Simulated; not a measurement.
# What went wrong? LaSb (Fm-3m) (64 atoms)

Program: an electronic-structure code. The cell: 32 La and 32 Sb.

input.yaml

```yaml
crystal:
  lattice:
    - [12.98, 0.0, 0.0]
    - [0.0, 12.98, 0.0]
    - [0.0, 0.0, 12.98]
  atoms:
    - { symbol: La, position: [0.00375, 0.00052, 0.99906] }
    - { symbol: La, position: [0.99654, 0.24723, 0.24741] }
    - { symbol: La, position: [0.25194, 0.99334, 0.25085] }
    - { symbol: La, position: [0.2481, 0.2507, 0.00338] }
    - { symbol: Sb, position: [0.2551, 0.00399, 0.99467] }
    - { symbol: Sb, position: [0.00041, 0.2526, 0.99874] }
    - { symbol: Sb, position: [0.00287, 0.00426, 0.25157] }
    - { symbol: Sb, position: [0.24477, 0.24566, 0.25537] }
    - { symbol: La, position: [0.00327, 0.98815, 0.49645] }
    - { symbol: La, position: [0.00136, 0.25957, 0.74808] }
    - { symbol: La, position: [0.2561, 0.99948, 0.74976] }
    - { symbol: La, position: [0.24671, 0.24337, 0.49517] }
    - { symbol: Sb, position: [0.25772, 0.99662, 0.50017] }
    - { symbol: Sb, position: [0.00201, 0.24936, 0.49777] }
    - { symbol: Sb, position: [0.99968, 0.99982, 0.75216] }
    - { symbol: Sb, position: [0.25389, 0.2507, 0.74383] }
    - { symbol: La, position: [0.99627, 0.50814, 0.00948] }
    - { symbol: La, position: [0.0002, 0.75359, 0.25946] }
    [... 40 atom lines left out ...]
    - { symbol: La, position: [0.73809, 0.50085, 0.74457] }
    - { symbol: La, position: [0.74939, 0.75086, 0.49625] }
    - { symbol: Sb, position: [0.74883, 0.49794, 0.4981] }
    - { symbol: Sb, position: [0.49966, 0.74514, 0.5022] }
    - { symbol: Sb, position: [0.48837, 0.50515, 0.74602] }
    - { symbol: Sb, position: [0.75735, 0.7507, 0.75527] }
kpoints:
  mp_grid: { grid: [1, 1, 1] }
hamiltonian:
  xc: pbe
scf:
  max_iter: 80
output:
  forces: true
```

Command:

```bash
dft run input.yaml --threads 8 --pin off --max-ram 15872MiB --backend cpu --events-out ev --progress --plain --runs-dir out
```

What it wrote:

```text
Error: YAML parse error: `scf.occupations.method` is required: fixed only where the cell keeps a band gap throughout the run, explicit beside scf.occupations.values (under evaluate: without them), else a smearing such as fermi_dirac (scf.occupations.width is optional; its entry in the input reference gives the default)
```

Run time: 0.02 s. Hardware: 8 threads of Arm Neoverse V2, shared host; peak memory 0.022 GiB.

**Question.** What is wrong with this input, and how is it mended?

No occupation method: scf.occupations.method removed and scf.occupations.width removed.

The fix is to set scf.occupations.method back to "fermi_dirac" and set scf.occupations.width back to 0.05.

The program refused it before any cycle.

[Logs are printed without paths, hosts, clocks, repeated set-up lines and the standing remarks that a program may print on its own settings, such as how far it seeks lower states.]

[Hosts, paths, dates, database ids (printed as entryN), source tags and the programs' standing remarks are cut or masked in the printed files.]
